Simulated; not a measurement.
## GaSb (F-43m): in-plane stress against strain, fitted and tested on a withheld row

The database entry behind the starting cell differs from later determinations by our own check (about 0.4 % long), so it need not match the best structure at ambient conditions.

System: GaSb (F-43m), 1 Ga and 1 Sb in the cell. From the study “GaSb (F-43m) under biaxial strain in the (111) plane”.

Method: DFT r2SCAN, scalar-relativistic, plane waves, PAW; PAW set soft_1. Settings shared by all rows: cutoff 500 eV, Gaussian occupations, smearing width 0.02 eV. Spin-orbit coupling is left out, which can matter for the heavy elements here. The PAW files were made for PBE; the program adapts parts of them to the functional of the run, but their partial waves stay those of PBE, an approximation that was not tested in this session. Only the zone centre was solved, so an instability at another wavevector cannot show here. The k mesh is shifted off Γ, so the gap on the mesh misses a band edge that lies there. The shift also lowers the symmetry that the program can use, which splits degenerate modes slightly; labels are left out.

Stress is positive in compression; energies are extrapolated to zero smearing, and E0 is that at rest; the edges not held and the atoms are relaxed in each cell; all runs use 12×12×12 k points and Gaussian smearing of 0.02 eV.

Computed values, one withheld:

```csv
strain (%),in-plane stress (GPa)
-4,5.86
-3,4.23
-2,2.71
-1,1.30
0,0.00
1,-1.20
2,?
3,-3.28
4,-4.17
```

**Question.** Fit the rows given and predict the in-plane stress at strain = 2 %.

**Law.** Hooke's law makes the stress proportional to the strain at first, and higher-order elasticity bends the line, so a cubic is fitted; stress is positive in compression. In symbols, σ = c0 + c1 x + c2 x² + c3 x³, x in %, with in-plane stress in GPa.

**Fit.** Least squares on 8 rows gives c0 = -0.0018951, c1 = -1.2491, c2 = 0.052939 and c3 = -2.8682e-4.

```csv
strain (%),computed,fit,computed − fit
-4,5.86,5.860,0.000
-3,4.23,4.230,0.000
-2,2.71,2.710,0.000
-1,1.30,1.300,0.000
0,0.00,-0.002,0.002
1,-1.20,-1.198,-0.002
3,-3.28,-3.280,0.000
4,-4.17,-4.170,0.000
```

The slope at zero strain gives a biaxial modulus of −100 c1 = 125 GPa in the (111) plane.

**Prediction.** At strain = 2 % the law predicts -2.291 GPa. The computed value is -2.29 GPa, within one unit of its last digit of the prediction. The row lies between fitted rows, so this is an interpolation. The miss is of the size of the rounding of the printed values.

Wall times in the study that this comes from, which may hold more runs than are used here (r2SCAN, GaSb, 2 atoms, cutoff 500 eV), all on 4 threads of AMD EPYC 9B45 (Zen 5), shared host:

| run | k-mesh | runs | wall time |
| --- | --- | --- | --- |
| cell relaxation | 10×10×10 | 1 | 4 s |
| cell relaxation | 12×12×12 | 9 | 10 to 23 s each |
| DFPT phonons | 12×12×12 | 9 | 40 to 52 s each |

[Logs are printed without paths, hosts, clocks, repeated set-up lines and the standing remarks that a program may print on its own settings, such as how far it seeks lower states.]

[Hosts, paths, dates, database ids (printed as entryN), source tags and the programs' standing remarks are cut or masked in the printed files.]
